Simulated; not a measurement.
## Co in P-3m1, not its usual structure: which magnetic order is lowest

Aim: find out whether Co in P-3m1, not its usual structure carries moments, and which collinear order costs least.

Main program and level: unnamed code; PBEsol; plane-wave spin-polarised DFT, collinear, default PAW files, self-consistent single point.

This is not the structure that Co takes at ambient pressure and room temperature; it is a model or a phase of other conditions.

### Step 1. The structure

It takes space group P-3m1 (No. 164, trigonal). Conventional cell: a = 2.487 Å, b = 2.487 Å, c = 4.063 Å, α = 90.00°, β = 90.00°, γ = 120.00°. Nearest to Co lie 12 Co at 2.42 to 2.55 Å.

### Step 2. Run 1 (ferro ++)

The first start has every moment pointing the same way.

Contents of input.yaml:

```yaml
crystal:
  lattice:
    - [2.4873648738, 0.0, 0.0]
    - [-1.2436824369, 2.1541211692, 0.0]
    - [0.0, 0.0, 4.0632895034]
  atoms:
    - { symbol: Co, position: [0.66666667, 0.33333333, 0.259861], spin: 2.0 }
    - { symbol: Co, position: [0.33333333, 0.66666667, 0.740139], spin: 2.0 }
magnetization:
  spin_polarized: true
kpoints:
  mp_grid: { grid: [16, 16, 8] }
hamiltonian:
  xc: pbesol
scf:
  occupations: { method: fermi_dirac, width: 0.1 }
  lower_state_search: "off"
checkpoint:
  write: ground.run
  compress: false
  write_wavefunctions: false
  write_every: 100000
```

Launch:

```console
dft run input.yaml --threads 4 --pin off --max-ram 8192MiB --backend cpu --events-out ev --progress --plain --runs-dir out
```

Numbers of over 12 decimals in the logs are rounded to 6 here.

Output:

```text
Engine: dft, aarch64-unknown-linux-gnu
Pseudopotentials: kind: paw
Pseudopotential: Co, paw, valence charge 17, recommended cutoff 420 eV (normal), Co.paw
Functional definition: PBEsol
  exchange = pbesol_x
  correlation = pbesol_c
Crystal: 2 atoms, lattice volume = 21.771 Å³
Basis set: ecut = 420 eV, 391 PW (Γ)
Bands: 23, of which v1, the nominal top of the filled ones, is band 17 counted from 1 (16 counted from 0)
Symmetry: 12 space group operations
Space group: P-3m1 (ITA 164), of the structure as read, at distance tolerance 2.8e-5 Å
Magnetic group: BNS 164.85 (UNI 1315), of the structure as read, at distance tolerance 2.8e-5 Å
k-points: 213 of 2048
Non-local potential: Co, projectors of the file, l = 0: 3, l = 1: 2, l = 2: 3, l = 3: 1
PAW form: soft (Blöchl's): semilocal exchange-correlation on the pseudo side does not see the compensation charge
PAW frozen core: Co, regenerated for the run's functional, and the local potential with it (the file was generated under x = pbe(κ = 0.804, μ = 0.219515), c = pbe(β = 0.066725))
PAW one-centre angular grid: Co, 590 points (default); XC on 64 Gauss nodes
Initial density: superposition of atomic densities (chi_scale 0.1, normalization cell)
Starting moments: Σ|m| = 4 μB on 2 of 2 sites
Initial wavefunctions: pseudopotential atomic-orbital guess
Functional: x = pbesol(κ = 0.804, μ = 0.123457), c = pbesol(β = 0.046)
iter 1 solved again at ethr=1.72e-3 eV; its pass at ethr=3.10e-3 eV (dr2=5.86e-1 eV) is discarded
SCF iter   1: F=—  HF=-10185.898745 eV  |F-HF|=—  |Δ(HF+E_count)|=         —  Δρ=4.55e-2 (↑3.74e-2 ↓4.55e-2)  dr2=5.87e-1  dr2_m=1.05e-1  M=3.315 μB ∫|m|=3.402 μB  β_m=0.30  ethr=1.72e-3  ⟨swp⟩=1.0  Hψ=49042  notcnv=0
preconditioner: auto → none  [metal: Δε(μ)=0.002 eV  Ē_g=9.415 eV  σ=0.100 eV  W_gap=0.01  n_scr=8 (ndim 8)  ℏωp=33.8 eV  f_vac=0.000  D(μ)=1.80/eV (n_scr^D=22)  sad-step TF]
SCF iter   2: F=—  HF=-10185.887988 eV  |F-HF|=—  |Δ(HF+E_count)|=   1.08e-2  Δρ=2.30e-2 (↑1.76e-2 ↓2.30e-2)  dr2=1.02e-1  dr2_m=5.56e-2  M=3.279 μB ∫|m|=3.410 μB  β_m=0.30  ethr=1.72e-3  ⟨swp⟩=2.4  Hψ=13899  notcnv=0
SCF iter   3: F=—  HF=-10185.899911 eV  |F-HF|=—  |Δ(HF+E_count)|=   1.19e-2  Δρ=1.33e-2 (↑1.20e-2 ↓1.33e-2)  dr2=7.35e-3  dr2_m=2.97e-2  M=3.252 μB ∫|m|=3.419 μB  β_m=0.30  ethr=3.01e-4  ⟨swp⟩=2.1  Hψ=15412  notcnv=0
SCF iter   4: F=—  HF=-10185.922336 eV  |F-HF|=—  |Δ(HF+E_count)|=   2.24e-2  Δρ=9.13e-3 (↑9.13e-3 ↓9.03e-3)  dr2=1.01e-3  dr2_m=1.60e-2  M=3.234 μB ∫|m|=3.429 μB  β_m=0.30  ethr=2.16e-5  ⟨swp⟩=2.0  Hψ=15076  notcnv=0
SCF iter   5: F=—  HF=-10185.939611 eV  |F-HF|=—  |Δ(HF+E_count)|=   1.73e-2  Δρ=7.16e-3 (↑7.16e-3 ↓6.20e-3)  dr2=8.90e-4  dr2_m=8.59e-3  M=3.220 μB ∫|m|=3.437 μB  β_m=0.30  ethr=2.96e-6  ⟨swp⟩=2.0  Hψ=18515  notcnv=0
SCF iter   6: F=—  HF=-10185.947961 eV  |F-HF|=—  |Δ(HF+E_count)|=   8.35e-3  Δρ=5.36e-3 (↑5.36e-3 ↓4.60e-3)  dr2=4.66e-4  dr2_m=4.80e-3  M=3.213 μB ∫|m|=3.447 μB  β_m=0.30  ethr=2.62e-6  ⟨swp⟩=2.1  Hψ=12900  notcnv=0
SCF iter   7: F=—  HF=-10185.952753 eV  |F-HF|=—  |Δ(HF+E_count)|=   4.79e-3  Δρ=3.90e-3 (↑3.54e-3 ↓3.90e-3)  dr2=1.87e-5  dr2_m=2.75e-3  M=3.208 μB ∫|m|=3.455 μB  β_m=0.30  ethr=1.37e-6  ⟨swp⟩=2.0  Hψ=17249  notcnv=0  defer=1
Mixer restart at iter 7: flushing history
spin-set hold released at iteration 7 (site moments contracting): the magnetisation degrees of freedom join the quasi-Newton model from the next iteration; the mixer history was flushed
SCF iter   8: F=—  HF=-10185.955291 eV  |F-HF|=—  |Δ(HF+E_count)|=   2.54e-3  Δρ=2.95e-3 (↑2.79e-3 ↓2.95e-3)  dr2=4.63e-6  dr2_m=1.64e-3  M=3.204 μB ∫|m|=3.463 μB  β_m=0.65  ethr=5.51e-8  ⟨swp⟩=2.0  Hψ=17310  notcnv=0  defer=1
SCF iter   9: F=—  HF=-10185.958726 eV  |F-HF|=—  |Δ(HF+E_count)|=   3.43e-3  Δρ=1.63e-3 (↑1.82e-4 ↓1.63e-3)  dr2=2.69e-4  dr2_m=1.54e-4  M=3.197 μB ∫|m|=3.488 μB  β_m=0.79  ethr=1.36e-8  ⟨swp⟩=3.1  Hψ=21540  notcnv=0  defer=1
SCF iter  10: F=—  HF=-10185.958860 eV  |F-HF|=—  |Δ(HF+E_count)|=   1.34e-4  Δρ=1.70e-3 (↑1.70e-3 ↓7.03e-4)  dr2=6.58e-4  dr2_m=5.05e-5  M=3.197 μB ∫|m|=3.491 μB  β_m=0.67  ethr=1.36e-8  ⟨swp⟩=3.1  Hψ=22550  notcnv=0  defer=1
SCF iter  11: F=—  HF=-10185.958726 eV  |F-HF|=—  |Δ(HF+E_count)|=   1.34e-4  Δρ=1.02e-4 (↑1.01e-4 ↓1.02e-4)  dr2=4.19e-7  dr2_m=1.88e-6  M=3.199 μB ∫|m|=3.498 μB  β_m=0.78  ethr=1.36e-8  ⟨swp⟩=3.1  Hψ=20899  notcnv=0  defer=1
SCF iter  12: F=—  HF=-10185.958729 eV  |F-HF|=—  |Δ(HF+E_count)|=   3.89e-6  Δρ=3.51e-5 (↑3.37e-5 ↓3.51e-5)  dr2=1.09e-7  dr2_m=2.27e-7  M=3.199 μB ∫|m|=3.497 μB  β_m=0.87  ethr=1.23e-9  ⟨swp⟩=2.5  Hψ=16218  notcnv=0  defer=1
SCF iter  13: F=—  HF=-10185.958730 eV  |F-HF|=—  |Δ(HF+E_count)|=   5.43e-7  Δρ=1.23e-5 (↑1.17e-5 ↓1.23e-5)  dr2=3.72e-7  dr2_m=3.97e-9  M=3.199 μB ∫|m|=3.497 μB  β_m=0.63  ethr=2.94e-10  ⟨swp⟩=3.0  Hψ=22783  notcnv=0
SCF iter  14: F=-10185.958730 eV  HF=-10185.958730 eV  |F-HF|=1.49e-10  |Δ(HF+E_count)|=   1.09e-7  Δρ=8.38e-7 (↑8.18e-7 ↓8.38e-7)  dr2=3.07e-10  dr2_m=3.05e-11  M=3.199 μB ∫|m|=3.497 μB  ethr=2.94e-10  ⟨swp⟩=1.0  Hψ=25067  notcnv=0
SCF 1 converged in 14 iterations: F = -10185.958730 eV  dr2 = 3.07e-10
  greatest PAW one-centre occupation: 1.001 electrons in one spin orbital (limit 2), on the Co atom at site 1 (counted from 0), in its partial waves of l = 1
SCF converged after 14 iterations
Magnetization: 3.1995 μB (18.5997 up, 15.4003 down)
Absolute magnetization: 3.4979 μB (∫|ρ↑−ρ↓|, with the PAW one-centre terms)
Spin contamination: 0.0511 ħ² per cell (⟨S²⟩ above its minimum at these occupations)
Per-site moments (μB) at R_I (Å): [(1.669491, 0.999469), (1.669491, 0.999469)]
Free energy (F): -10185.958730 eV
Harris-Foulkes:  -10185.958730 eV  (|F-HF|=1.49e-10)
Internal energy: -10185.899379 eV  (E = F + TS)
E sigma→0 (E₀):  -10185.929055 eV
Entropy (-TS):   -0.059351 eV (-29.675 meV/atom)
Fermi energy:    18.462044 eV
--- Per-component energies (eV) ---
  E_band       = -493.207738
  E_kinetic    = 907.192888
  E_local      = -5687.296250  (includes V_loc(G=0)·N_el)
  E_nonlocal   = 911.299328
  E_hartree    = 2378.869853
  E_xc         = -315.301971
  E_vxc        = -408.755918  (∫ρ·V_xc dr)
  E_paw        = -2964.879836  (= ΣΔE_a)
  E_vpaw       = -973.389309  (= ΣTr[D̂ρ^β])
  E_aug_tail   = 0.000118  (compensation charges beyond the density's cutoff)
  E_ewald      = -5416.160346
  E_core_change = 0.376838  (= ΣΔE_core)
  E_smearing   = -0.059351  (= −TS)
  E_closure    = 0.000000  (closes the sum)
  Σ components = -10185.958730   (vs F -10185.958730, Δ=0.00e0)
```

Run time: 4.1 s. Hardware: 4 threads of Arm Neoverse V2, shared host; peak memory 0.4 GiB.

In the SCF lines HF is the Harris–Foulkes energy and dr2 the Hartree energy of the density residual, in eV; the loop may stop once dr2 is under the threshold and the program's other checks hold. Hψ counts applications of the Hamiltonian.

Site moment by atom:

```tsv
atom	site moment (μB)
Co1	1.67
Co2	1.67
```

The run ends ferromagnetic, with moments up to 1.67 μB.

### Step 3. Run 2 (antiferro +−)

Opposed moments come next; the k mesh has the same density, so that energies compare.

input.yaml, as its differences from that of step 2:

```diff
@@ -7,3 +7,3 @@
     - { symbol: Co, position: [0.66666667, 0.33333333, 0.259861], spin: 2.0 }
-    - { symbol: Co, position: [0.33333333, 0.66666667, 0.740139], spin: 2.0 }
+    - { symbol: Co, position: [0.33333333, 0.66666667, 0.740139], spin: -2.0 }
 magnetization:
```

Output:

```text
[...]
Crystal: 2 atoms, lattice volume = 21.771 Å³
Basis set: ecut = 420 eV, 391 PW (Γ)
Bands: 23, of which v1, the nominal top of the filled ones, is band 17 counted from 1 (16 counted from 0)
Symmetry: 6 space group operations
[...]
k-points: 213 of 2048 (time reversal used)
[...]
Starting moments: Σ|m| = 4 μB on 2 of 2 sites
Starting magnetic order: antiferromagnet; an inversion exchanges its spin sublattices: spin-degenerate at every k-point
[...]
SCF iter  29: F=-10185.567421 eV  HF=-10185.567421 eV  |F-HF|=2.12e-8  |Δ(HF+E_count)|=   8.14e-9  Δρ=8.78e-6 (↑4.02e-6 ↓8.78e-6)  dr2=2.41e-8  dr2_m=3.57e-9  M=0.000 μB ∫|m|=1.403 μB  ethr=1.71e-10  ⟨swp⟩=1.0  Hψ=26690  notcnv=0
The SCF converged. Along the directions that its mixing steps explored, a Ritz value of the dielectric operator 1 − χ₀K read negative at each of the last 4 readings (its real part and the size of its imaginary part sum to between -0.45 and -0.44).
SCF 1 converged in 29 iterations: F = -10185.567421 eV  dr2 = 2.41e-8
[...]
No search for a lower state was made along the close's negative reading: the deck asks for none (scf.lower_state_search: off) (following: asked_to_warn; scf.lower_state_search in the input reference).
SCF converged after 29 iterations
Magnetization: 0.0000 μB (17.0000 up, 17.0000 down)
Absolute magnetization: 1.4025 μB (∫|ρ↑−ρ↓|, with the PAW one-centre terms)
[...]
Per-site moments (μB) at R_I (Å): [(0.684273, 0.999469), (-0.684232, 0.999469)]
Free energy (F): -10185.567421 eV
[...]
Internal energy: -10185.389298 eV  (E = F + TS)
E sigma→0 (E₀):  -10185.478359 eV
Entropy (-TS):   -0.178123 eV (-89.062 meV/atom)
Fermi energy:    18.402409 eV
[...]
```

Elapsed: 13 s, on 4 threads; peak memory 0.46 GiB.

Site moment by atom:

```tsv
atom	site moment (μB)
Co1	0.684
Co2	-0.684
```

The run ends antiferromagnetic, with moments up to 0.684 μB, 196 meV an atom above the first run in free energy.

### Step 4. Run 3 (antiferro q=(0,0,1/2) +−+−)

Wavevectors q are in fractions of the reciprocal vectors of the first cell as typed.

This order needs a doubled cell of 4 atoms.

input.yaml, the sections that differ from step 3:

```yaml
crystal:
  lattice:
    - [2.4873648738, 0.0, 0.0]
    - [-1.2436824369, 2.1541211692, 0.0]
    - [0.0, 0.0, 8.1265790068]
  atoms:
    - { symbol: Co, position: [0.66666667, 0.33333333, 0.1299305], spin: 2.0 }
    - { symbol: Co, position: [0.66666667, 0.33333333, 0.6299305], spin: -2.0 }
    - { symbol: Co, position: [0.33333333, 0.66666667, 0.3700695], spin: 2.0 }
    - { symbol: Co, position: [0.33333333, 0.66666667, 0.8700695], spin: -2.0 }
kpoints:
  mp_grid: { grid: [16, 16, 4] }
# magnetization, hamiltonian, scf, checkpoint: as in step 3
```

Output:

```text
[...]
Crystal: 4 atoms, lattice volume = 43.543 Å³
Basis set: ecut = 420 eV, 825 PW (Γ)
Bands: 46, of which v1, the nominal top of the filled ones, is band 34 counted from 1 (33 counted from 0)
Symmetry: 12 space group operations
[...]
k-points: 111 of 1024
[...]
Starting moments: Σ|m| = 8 μB on 4 of 4 sites
[...]
Absolute magnetization: 6.2346 μB (∫|ρ↑−ρ↓|, with the PAW one-centre terms)
[...]
Per-site moments (μB) at R_I (Å): [(1.504979, 0.999469), (-1.504979, 0.999469), (1.504979, 0.999469), (-1.504979, 0.999469)]
Free energy (F): -20371.551996 eV
[...]
Internal energy: -20371.385282 eV  (E = F + TS)
E sigma→0 (E₀):  -20371.468639 eV
Entropy (-TS):   -0.166714 eV (-41.678 meV/atom)
Fermi energy:    18.502557 eV
[...]
[key lines of the parts left out:]
SCF converged after 14 iterations
Magnetization: 0.0000 μB (34.0000 up, 34.0000 down)
```

Wall time 3.8 s (4 threads); peak memory 0.52 GiB.

Site moment by atom:

```tsv
atom	site moment (μB)
Co1	1.50
Co2	-1.50
Co3	1.50
Co4	-1.50
```

The run ends antiferromagnetic, with moments up to 1.50 μB, 91.4 meV an atom above the first run in free energy.

### Step 5. Run 4 (antiferro q=(0,1/2,1/2) +−−+)

The density is converged from the given moments; the state reached depends on that start.

The cell is doubled to 4 atoms to hold this order.

This run holds the same structure in another cell (b 2.487 → 4.975 Å, c 8.127 → 4.764 Å, α 90.0 → 58.5°, β 90.0 → 105.1°).

input.yaml, the sections that differ from step 4:

```yaml
crystal:
  lattice:
    - [2.4873648738, 0.0, 0.0]
    - [-2.4873648738, 4.3082423384, 0.0]
    - [-1.2436824369, 2.1541211692, 4.0632895034]
  atoms:
    - { symbol: Co, position: [0.66666667, 0.036736165, 0.259861], spin: 2.0 }
    - { symbol: Co, position: [0.66666667, 0.536736165, 0.259861], spin: -2.0 }
    - { symbol: Co, position: [0.33333333, 0.963263835, 0.740139], spin: -2.0 }
    - { symbol: Co, position: [0.33333333, 0.463263835, 0.740139], spin: 2.0 }
kpoints:
  mp_grid: { grid: [15, 15, 15] }
# magnetization, hamiltonian, scf, checkpoint: as in step 4
```

Output:

```text
[...]
Crystal: 4 atoms, lattice volume = 43.543 Å³
Basis set: ecut = 420 eV, 823 PW (Γ)
Bands: 46, of which v1, the nominal top of the filled ones, is band 34 counted from 1 (33 counted from 0)
Symmetry: 4 space group operations
[...]
k-points: 904 of 3375
[...]
Starting moments: Σ|m| = 8 μB on 4 of 4 sites
[...]
SCF iter  21: F=-20371.137983 eV  HF=-20371.137983 eV  |F-HF|=5.36e-9  |Δ(HF+E_count)|=   1.17e-7  Δρ=5.60e-6 (↑5.60e-6 ↓5.60e-6)  dr2=1.04e-8  dr2_m=7.46e-9  M=0.000 μB ∫|m|=2.336 μB  ethr=1.83e-11  ⟨swp⟩=1.0  Hψ=124617  notcnv=0
SCF 1 converged in 21 iterations: F = -20371.137983 eV  dr2 = 1.04e-8
[...]
SCF converged after 21 iterations
Magnetization: 0.0000 μB (34.0000 up, 34.0000 down)
Absolute magnetization: 2.3356 μB (∫|ρ↑−ρ↓|, with the PAW one-centre terms)
[...]
Per-site moments (μB) at R_I (Å): [(0.570468, 0.999469), (-0.570468, 0.999469), (-0.570468, 0.999469), (0.570468, 0.999469)]
Free energy (F): -20371.137983 eV
[...]
Internal energy: -20370.785659 eV  (E = F + TS)
E sigma→0 (E₀):  -20370.961821 eV
Entropy (-TS):   -0.352325 eV (-88.081 meV/atom)
Fermi energy:    18.382860 eV
[...]
```

The job ended after 44 s (4 threads; peak memory 2 GiB).

The run ends antiferromagnetic, with moments up to 0.570 μB, 195 meV an atom above the first run in free energy.

(Continued in part 2 of 2.)

[Logs and program files are shortened in this print: banners, set-up blocks, solver, clock and traceback lines can be left out without a mark of their own.]

[Logs are printed without paths, hosts, clocks, repeated set-up lines and the standing remarks that a program may print on its own settings, such as how far it seeks lower states.]

[Hosts, paths, dates, database ids (printed as entryN), source tags and the programs' standing remarks are cut or masked in the printed files.]

[Where a cell is said to come from a database of computed structures, the database is the Materials Project.]
